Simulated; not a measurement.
# FeC2S2N2: which magnetic order is lowest, part 2 of 3

Does FeC2S2N2 prefer parallel or opposed moments?

Plane-wave spin-polarised DFT; first run at PBEsol with U = 4.5 eV on Fe d; each input names its own settings.

So far, largest site moment (μB): step 2 (order 1, typed as ferro +) 3.33; step 3 (order 2, typed as antiferro q=(0,1/2,0) +−) 3.31.

## (4) Start 3: antiferro q=(1/2,1/2,1/2) +−

Level of this step: PBEsol with U = 4.5 eV on Fe d; plane-wave spin-polarised DFT, collinear, default PAW files, self-consistent single point.

The density is converged from the given moments; the state reached depends on that start.

The shells start from the occupation matrices of the lowest run so far, in the hope that the orders share one orbital state.

This order needs a doubled cell of 14 atoms.

This run holds the same structure in another cell (a 5.635 → 11.269 Å, b 11.269 → 10.630 Å, c 6.168 → 7.265 Å, α 104.2 → 59.2°, β 104.2 → 55.4°, γ 38.8 → 19.4°).

input.yaml reads:

```yaml
crystal:
  lattice:
    - [10.63, -3.742, 0.0]
    - [10.63, 0.0, 0.0]
    - [3.7146530984, -1.871, 5.9567704165]
  atoms:
    - { symbol: Fe, position: [0.0, 0.0, 0.0], spin: 4.0 }
    - { symbol: Fe, position: [0.5, 0.0, 0.0], spin: -4.0 }
    - { symbol: C, position: [0.889, 0.75861, 0.222] }
    - { symbol: C, position: [0.389, 0.75861, 0.222] }
    - { symbol: C, position: [0.611, 0.24139, 0.778] }
    - { symbol: C, position: [0.111, 0.24139, 0.778] }
    - { symbol: S, position: [0.8666, 0.6103, 0.2668] }
    - { symbol: S, position: [0.3666, 0.6103, 0.2668] }
    - { symbol: S, position: [0.6334, 0.3897, 0.7332] }
    - { symbol: S, position: [0.1334, 0.3897, 0.7332] }
    - { symbol: "N", position: [0.91171, 0.85963, 0.17658] }
    - { symbol: "N", position: [0.41171, 0.85963, 0.17658] }
    - { symbol: "N", position: [0.58829, 0.14037, 0.82342] }
    - { symbol: "N", position: [0.08829, 0.14037, 0.82342] }
magnetization:
  spin_polarized: true
kpoints:
  mp_grid: { grid: [8, 8, 8] }
hamiltonian:
  xc: pbesol
  hubbard:
    occupation_matrices:
      a0_more:
        matrix:
          - [0.9949, 0.0011, 0.0, 0.0043, 0.0005]
          - [0.0011, 0.9919, -0.0011, -0.0035, -0.0013]
          - [0.0, -0.0011, 0.9919, 0.0006, -0.0014]
          - [0.0043, -0.0035, 0.0006, 0.9866, 0.0007]
          - [0.0005, -0.0013, -0.0014, 0.0007, 0.9924]
      a0_less:
        matrix:
          - [0.0616, -0.0975, -0.0383, 0.1005, -0.057]
          - [-0.0975, 0.3997, 0.1057, -0.2875, 0.1929]
          - [-0.0383, 0.1057, 0.1627, -0.1271, 0.03]
          - [0.1005, -0.2875, -0.1271, 0.5545, -0.2537]
          - [-0.057, 0.1929, 0.03, -0.2537, 0.1826]
    sites:
      - { site: 0, l: d, u_eff: 4.5, starting_ns: [{ spin: up, occupation_matrix: a0_more }, { spin: down, occupation_matrix: a0_less }] }
      - { site: 1, l: d, u_eff: 4.5, starting_ns: [{ spin: up, occupation_matrix: a0_less }, { spin: down, occupation_matrix: a0_more }] }
    projectors: ortho-atomic
scf:
  occupations: { method: fermi_dirac, width: 0.05 }
  lower_state_search: "off"
checkpoint:
  write: ground.run
  compress: false
  write_wavefunctions: false
  write_every: 100000
```

Run with:

```sh
$ dft run input.yaml --threads 4 --pin off --max-ram 8192MiB --backend cpu --events-out ev --progress --plain --runs-dir out
```

Numbers of over 12 decimals in the logs are rounded to 6 here.

Log:

```text
Warning: crystal.symmetry: narrowed to the stabiliser of the occupation matrices — unitary ops 4 → 2, anti-unitary 4 → 2; lowered by the specified shells (site 0, l: d), (site 1, l: d); largest admitted image defect 4.4e-16, smallest excluded 5.1e-1 — at a splitting's scale: the group the occupation matrices' own texture admits
[...]
Free energy (F): -14931.637890 eV
[...]
Internal energy: -14931.637890 eV  (E = F + TS)
E sigma→0 (E₀):  -14931.637890 eV
Fermi energy:    4.827078 eV
[...]
--- Specified on-site occupations, and those of the state reported ---
  electrons in the specified blocks: 12.6376 specified, 12.6465 found
[...]
Occupation matrices written to <dir>
[key lines of the parts left out:]
SCF converged after 43 iterations
Magnetization: 0.0000 μB (46.0000 up, 46.0000 down)
```

The job ended after 2.5 min (4 threads of Intel Xeon 6975P-C (Granite Rapids), shared host; peak memory 5.3 GiB).

Site moment by atom:

| atom | site moment (μB) |
| --- | --- |
| Fe1 | 3.31 |
| Fe2 | -3.31 |
| C3 | 0.01 |
| C4 | -0.01 |
| C5 | -0.01 |
| C6 | 0.01 |
| S7 | -0.02 |
| S8 | 0.02 |
| S9 | 0.02 |
| S10 | -0.02 |
| N11 | -0.01 |
| N12 | 0.01 |
| N13 | 0.01 |
| N14 | -0.01 |

The run ends antiferromagnetic, with moments up to 3.31 μB, 5.24 meV an atom below the first run in free energy.

## (5) Start 4: antiferro q=(0,0,1/2) +−

The shells start from the occupation matrices of the lowest run so far, in the hope that the orders share one orbital state.

This order needs a doubled cell of 14 atoms.

This run holds the same structure in another cell (a 11.269 → 5.635 Å, b 10.630 → 5.635 Å, c 7.265 → 12.336 Å, α 59.2 → 104.2°, β 55.4 → 104.2°, γ 19.4 → 38.8°).

input.yaml reads:

```yaml
crystal:
  lattice:
    - [5.315, -1.871, 0.0]
    - [5.315, 1.871, 0.0]
    - [-3.2006938032, 0.0, 11.913540833]
  atoms:
    - { symbol: Fe, position: [0.0, 0.0, 0.0], spin: 4.0 }
    - { symbol: Fe, position: [0.0, 0.0, 0.5], spin: -4.0 }
    - { symbol: C, position: [0.75861, 0.75861, 0.111] }
    - { symbol: C, position: [0.75861, 0.75861, 0.611] }
    - { symbol: C, position: [0.24139, 0.24139, 0.389] }
    - { symbol: C, position: [0.24139, 0.24139, 0.889] }
    - { symbol: S, position: [0.6103, 0.6103, 0.1334] }
    - { symbol: S, position: [0.6103, 0.6103, 0.6334] }
    - { symbol: S, position: [0.3897, 0.3897, 0.3666] }
    - { symbol: S, position: [0.3897, 0.3897, 0.8666] }
    - { symbol: "N", position: [0.85963, 0.85963, 0.08829] }
    - { symbol: "N", position: [0.85963, 0.85963, 0.58829] }
    - { symbol: "N", position: [0.14037, 0.14037, 0.41171] }
    - { symbol: "N", position: [0.14037, 0.14037, 0.91171] }
magnetization:
  spin_polarized: true
kpoints:
  mp_grid: { grid: [8, 8, 3] }
hamiltonian:
  xc: pbesol
  hubbard:
    occupation_matrices:
      a0_more:
        matrix:
          - [0.9948, 0.0012, 0.0, 0.0041, 0.0003]
          - [0.0012, 0.9922, -0.0006, -0.0035, -0.0007]
          - [0.0, -0.0006, 0.9914, 0.0006, -0.0011]
          - [0.0041, -0.0035, 0.0006, 0.9863, 0.0005]
          - [0.0003, -0.0007, -0.0011, 0.0005, 0.9928]
      a0_less:
        matrix:
          - [0.105, -0.1569, -0.0355, 0.1781, -0.0573]
          - [-0.1569, 0.4191, 0.0652, -0.3161, 0.1216]
          - [-0.0355, 0.0652, 0.1361, -0.0828, -0.0115]
          - [0.1781, -0.3161, -0.0828, 0.6069, -0.1648]
          - [-0.0573, 0.1216, -0.0115, -0.1648, 0.0987]
    sites:
      - { site: 0, l: d, u_eff: 4.5, starting_ns: [{ spin: up, occupation_matrix: a0_more }, { spin: down, occupation_matrix: a0_less }] }
      - { site: 1, l: d, u_eff: 4.5, starting_ns: [{ spin: up, occupation_matrix: a0_less }, { spin: down, occupation_matrix: a0_more }] }
    projectors: ortho-atomic
scf:
  occupations: { method: fermi_dirac, width: 0.05 }
  lower_state_search: "off"
checkpoint:
  write: ground.run
  compress: false
  write_wavefunctions: false
  write_every: 100000
```

Log:

```text
[...]
Crystal: 14 atoms, lattice volume = 236.945 Å³
Basis set: ecut = 420 eV, 4651 PW (Γ)
Bands: 64, of which v1, the nominal top of the filled ones, is band 46 counted from 1 (45 counted from 0)
Symmetry: 2 space group operations
k-points: 98 of 192
[...]
Starting moments: Σ|m| = 8 μB on 2 of 14 sites
[...]
Free energy (F): -14931.594253 eV
[...]
Internal energy: -14931.594253 eV  (E = F + TS)
E sigma→0 (E₀):  -14931.594253 eV
Fermi energy:    4.683935 eV
[...]
--- Specified on-site occupations, and those of the state reported ---
  electrons in the specified blocks: 12.6466 specified, 12.6294 found
[...]
Occupation matrices written to <dir>
[key lines of the parts left out:]
SCF converged after 42 iterations
Magnetization: 0.0000 μB (46.0000 up, 46.0000 down)
```

The job ended after 51 s (4 threads; peak memory 2.5 GiB; 3.3 min of CPU time).

The run ends antiferromagnetic, with moments up to 3.32 μB, 2.12 meV an atom below the first run in free energy.

## (6) Start 5: antiferro q=(1/2,1/2,0) +−

The shells start from the occupation matrices of the lowest run so far, in the hope that the orders share one orbital state.

This order needs a doubled cell of 14 atoms.

This run holds the same structure in another cell (a 5.635 → 11.269 Å, b 5.635 → 10.630 Å, c 12.336 → 6.168 Å, α 104.2 → 105.0°, γ 38.8 → 19.4°).

input.yaml, the sections that differ from step 5:

```yaml
crystal:
  lattice:
    - [10.63, -3.742, 0.0]
    - [10.63, 0.0, 0.0]
    - [-1.6003469016, 0.0, 5.9567704165]
  atoms:
    - { symbol: Fe, position: [0.0, 0.0, 0.0], spin: 4.0 }
    - { symbol: Fe, position: [0.5, 0.0, 0.0], spin: -4.0 }
    - { symbol: C, position: [0.0, 0.75861, 0.222] }
    - { symbol: C, position: [0.5, 0.75861, 0.222] }
    - { symbol: C, position: [0.0, 0.24139, 0.778] }
    - { symbol: C, position: [0.5, 0.24139, 0.778] }
    - { symbol: S, position: [0.0, 0.6103, 0.2668] }
    - { symbol: S, position: [0.5, 0.6103, 0.2668] }
    - { symbol: S, position: [0.0, 0.3897, 0.7332] }
    - { symbol: S, position: [0.5, 0.3897, 0.7332] }
    - { symbol: "N", position: [0.0, 0.85963, 0.17658] }
    - { symbol: "N", position: [0.5, 0.85963, 0.17658] }
    - { symbol: "N", position: [0.0, 0.14037, 0.82342] }
    - { symbol: "N", position: [0.5, 0.14037, 0.82342] }
kpoints:
  mp_grid: { grid: [4, 8, 6] }
# magnetization, hamiltonian, scf, checkpoint: as in step 5
```

Log:

```text
[...]
Crystal: 14 atoms, lattice volume = 236.945 Å³
Basis set: ecut = 420 eV, 4615 PW (Γ)
Bands: 64, of which v1, the nominal top of the filled ones, is band 46 counted from 1 (45 counted from 0)
Symmetry: 2 space group operations
k-points: 100 of 192
[...]
Starting moments: Σ|m| = 8 μB on 2 of 14 sites
[...]
Free energy (F): -14931.639231 eV
[...]
Internal energy: -14931.639231 eV  (E = F + TS)
E sigma→0 (E₀):  -14931.639231 eV
Fermi energy:    4.823113 eV
[...]
--- Specified on-site occupations, and those of the state reported ---
  electrons in the specified blocks: 12.6466 specified, 12.6469 found
[...]
Occupation matrices written to <dir>
[key lines of the parts left out:]
SCF converged after 14 iterations
Magnetization: 0.0000 μB (46.0000 up, 46.0000 down)
```

The job ended after 23 s (4 threads; peak memory 2.6 GiB).

The run ends antiferromagnetic, with moments up to 3.31 μB, 5.34 meV an atom below the first run in free energy.

## (7) Order 6, typed as antiferro q=(0,1/2,1/2) +−

To compare like with like, the orbital state of the lowest run so far is carried over.

The cell is doubled to 14 atoms to hold this order.

This run holds the same structure in another cell (a 11.269 → 5.635 Å, b 10.630 → 11.269 Å, c 6.168 → 7.265 Å, α 105.0 → 55.4°, β 104.2 → 66.6°, γ 19.4 → 38.8°).

input.yaml reads:

```yaml
crystal:
  lattice:
    - [5.315, -1.871, 0.0]
    - [10.63, 3.742, 0.0]
    - [3.7146530984, 1.871, 5.9567704165]
  atoms:
    - { symbol: Fe, position: [0.0, 0.0, 0.0], spin: 4.0 }
    - { symbol: Fe, position: [0.0, 0.5, 0.0], spin: -4.0 }
    - { symbol: C, position: [0.75861, 0.268305, 0.222] }
    - { symbol: C, position: [0.75861, 0.768305, 0.222] }
    - { symbol: C, position: [0.24139, 0.731695, 0.778] }
    - { symbol: C, position: [0.24139, 0.231695, 0.778] }
    - { symbol: S, position: [0.6103, 0.17175, 0.2668] }
    - { symbol: S, position: [0.6103, 0.67175, 0.2668] }
    - { symbol: S, position: [0.3897, 0.82825, 0.7332] }
    - { symbol: S, position: [0.3897, 0.32825, 0.7332] }
    - { symbol: "N", position: [0.85963, 0.341525, 0.17658] }
    - { symbol: "N", position: [0.85963, 0.841525, 0.17658] }
    - { symbol: "N", position: [0.14037, 0.658475, 0.82342] }
    - { symbol: "N", position: [0.14037, 0.158475, 0.82342] }
magnetization:
  spin_polarized: true
kpoints:
  mp_grid: { grid: [8, 4, 5] }
hamiltonian:
  xc: pbesol
  hubbard:
    occupation_matrices:
      a0_more:
        matrix:
          - [0.9948, 0.0012, 0.0, 0.0042, 0.0003]
          - [0.0012, 0.9922, -0.0006, -0.0035, -0.0007]
          - [0.0, -0.0006, 0.9913, 0.0006, -0.0011]
          - [0.0042, -0.0035, 0.0006, 0.9863, 0.0005]
          - [0.0003, -0.0007, -0.0011, 0.0005, 0.9927]
      a0_less:
        matrix:
          - [0.1042, -0.1561, -0.0357, 0.1769, -0.0575]
          - [-0.1561, 0.4192, 0.066, -0.3159, 0.1228]
          - [-0.0357, 0.066, 0.1367, -0.0838, -0.011]
          - [0.1769, -0.3159, -0.0838, 0.6063, -0.1664]
          - [-0.0575, 0.1228, -0.011, -0.1664, 0.0998]
    sites:
      - { site: 0, l: d, u_eff: 4.5, starting_ns: [{ spin: up, occupation_matrix: a0_more }, { spin: down, occupation_matrix: a0_less }] }
      - { site: 1, l: d, u_eff: 4.5, starting_ns: [{ spin: up, occupation_matrix: a0_less }, { spin: down, occupation_matrix: a0_more }] }
    projectors: ortho-atomic
scf:
  occupations: { method: fermi_dirac, width: 0.05 }
  lower_state_search: "off"
checkpoint:
  write: ground.run
  compress: false
  write_wavefunctions: false
  write_every: 100000
```

Log:

```text
[...]
Crystal: 14 atoms, lattice volume = 236.945 Å³
Basis set: ecut = 420 eV, 4609 PW (Γ)
Bands: 64, of which v1, the nominal top of the filled ones, is band 46 counted from 1 (45 counted from 0)
Symmetry: 2 space group operations
[...]
k-points: 82 of 160
[...]
Starting moments: Σ|m| = 8 μB on 2 of 14 sites
[...]
Free energy (F): -14931.619312 eV
[...]
Internal energy: -14931.619312 eV  (E = F + TS)
E sigma→0 (E₀):  -14931.619312 eV
Fermi energy:    4.771401 eV
[...]
--- Specified on-site occupations, and those of the state reported ---
  electrons in the specified blocks: 12.6470 specified, 12.6379 found
[...]
Occupation matrices written to <dir>
[key lines of the parts left out:]
SCF converged after 42 iterations
Magnetization: 0.0000 μB (46.0000 up, 46.0000 down)
```

Elapsed: 48 s, on 4 threads; peak memory 2.2 GiB; 3.1 min of CPU time.

The run ends antiferromagnetic, with moments up to 3.31 μB, 3.91 meV an atom below the first run in free energy.

## (8) Run 7 (antiferro q=(1/2,1/2,1/2) +−)

The same order again, its shells started from the orbital state of the lowest run.

input.yaml, the sections that differ from step 7:

```yaml
crystal:
  lattice:
    - [10.63, -3.742, 0.0]
    - [10.63, 0.0, 0.0]
    - [3.7146530984, -1.871, 5.9567704165]
  atoms:
    - { symbol: Fe, position: [0.0, 0.0, 0.0], spin: 4.0 }
    - { symbol: Fe, position: [0.5, 0.0, 0.0], spin: -4.0 }
    - { symbol: C, position: [0.889, 0.75861, 0.222] }
    - { symbol: C, position: [0.389, 0.75861, 0.222] }
    - { symbol: C, position: [0.611, 0.24139, 0.778] }
    - { symbol: C, position: [0.111, 0.24139, 0.778] }
    - { symbol: S, position: [0.8666, 0.6103, 0.2668] }
    - { symbol: S, position: [0.3666, 0.6103, 0.2668] }
    - { symbol: S, position: [0.6334, 0.3897, 0.7332] }
    - { symbol: S, position: [0.1334, 0.3897, 0.7332] }
    - { symbol: "N", position: [0.91171, 0.85963, 0.17658] }
    - { symbol: "N", position: [0.41171, 0.85963, 0.17658] }
    - { symbol: "N", position: [0.58829, 0.14037, 0.82342] }
    - { symbol: "N", position: [0.08829, 0.14037, 0.82342] }
kpoints:
  mp_grid: { grid: [8, 8, 8] }
# magnetization, hamiltonian, scf, checkpoint: as in step 7
```

Log:

```text
[...]
Crystal: 14 atoms, lattice volume = 236.945 Å³
Basis set: ecut = 420 eV, 4631 PW (Γ), FFT grids on a1−a2, a1−a3, a3
Bands: 64, of which v1, the nominal top of the filled ones, is band 46 counted from 1 (45 counted from 0)
Symmetry: 2 space group operations
k-points: 260 of 512
[...]
Starting moments: Σ|m| = 8 μB on 2 of 14 sites
[...]
Free energy (F): -14931.637888 eV
[...]
Internal energy: -14931.637888 eV  (E = F + TS)
E sigma→0 (E₀):  -14931.637888 eV
Fermi energy:    4.827207 eV
[...]
--- Specified on-site occupations, and those of the state reported ---
  electrons in the specified blocks: 12.6470 specified, 12.6464 found
[...]
Occupation matrices written to <dir>
[key lines of the parts left out:]
SCF converged after 14 iterations
Magnetization: 0.0000 μB (46.0000 up, 46.0000 down)
```

The job ended after 51 s (4 threads; peak memory 5.2 GiB; 3.3 min of CPU time).

The run ends antiferromagnetic, with moments up to 3.31 μB, 5.24 meV an atom below the first run in free energy.

It ends on the same state as the earlier run of this order.

## (9) Order 8, typed as antiferro q=(0,1/2,0) +−

An open shell under U can end in several orbital states, so this order is run again from the occupation matrices of the lowest run so far.

input.yaml, the sections that differ from step 8:

```yaml
crystal:
  lattice:
    - [5.315, -1.871, 0.0]
    - [10.63, 3.742, 0.0]
    - [-1.6003469016, 0.0, 5.9567704165]
  atoms:
    - { symbol: Fe, position: [0.0, 0.0, 0.0], spin: 4.0 }
    - { symbol: Fe, position: [0.0, 0.5, 0.0], spin: -4.0 }
    - { symbol: C, position: [0.75861, 0.379305, 0.222] }
    - { symbol: C, position: [0.75861, 0.879305, 0.222] }
    - { symbol: C, position: [0.24139, 0.120695, 0.778] }
    - { symbol: C, position: [0.24139, 0.620695, 0.778] }
    - { symbol: S, position: [0.6103, 0.30515, 0.2668] }
    - { symbol: S, position: [0.6103, 0.80515, 0.2668] }
    - { symbol: S, position: [0.3897, 0.19485, 0.7332] }
    - { symbol: S, position: [0.3897, 0.69485, 0.7332] }
    - { symbol: "N", position: [0.85963, 0.429815, 0.17658] }
    - { symbol: "N", position: [0.85963, 0.929815, 0.17658] }
    - { symbol: "N", position: [0.14037, 0.070185, 0.82342] }
    - { symbol: "N", position: [0.14037, 0.570185, 0.82342] }
kpoints:
  mp_grid: { grid: [8, 4, 6] }
# magnetization, hamiltonian, scf, checkpoint: as in step 8
```

Log:

```text
[...]
Crystal: 14 atoms, lattice volume = 236.945 Å³
Basis set: ecut = 420 eV, 4627 PW (Γ)
Bands: 64, of which v1, the nominal top of the filled ones, is band 46 counted from 1 (45 counted from 0)
Symmetry: 2 space group operations
[...]
k-points: 100 of 192
[...]
Starting moments: Σ|m| = 8 μB on 2 of 14 sites
[...]
Free energy (F): -14931.619447 eV
[...]
Internal energy: -14931.619447 eV  (E = F + TS)
E sigma→0 (E₀):  -14931.619447 eV
Fermi energy:    4.771406 eV
[...]
--- Specified on-site occupations, and those of the state reported ---
  electrons in the specified blocks: 12.6470 specified, 12.6378 found
[...]
Occupation matrices written to <dir>
[key lines of the parts left out:]
SCF converged after 45 iterations
Magnetization: 0.0000 μB (46.0000 up, 46.0000 down)
```

Elapsed: 63 s, on 4 threads; peak memory 2.5 GiB.

The run ends antiferromagnetic, with moments up to 3.31 μB, 3.92 meV an atom below the first run in free energy.

It ends on the same state as the earlier run of this order.

(Continued in part 3 of 3.)

[Logs and program files are shortened in this print: banners, set-up blocks, solver, clock and traceback lines can be left out without a mark of their own.]

[Logs are printed without paths, hosts, clocks, repeated set-up lines and the standing remarks that a program may print on its own settings, such as how far it seeks lower states.]

[Hosts, paths, dates, database ids (printed as entryN), source tags and the programs' standing remarks are cut or masked in the printed files.]

[Where a cell is said to come from a database of computed structures, the database is the Materials Project.]
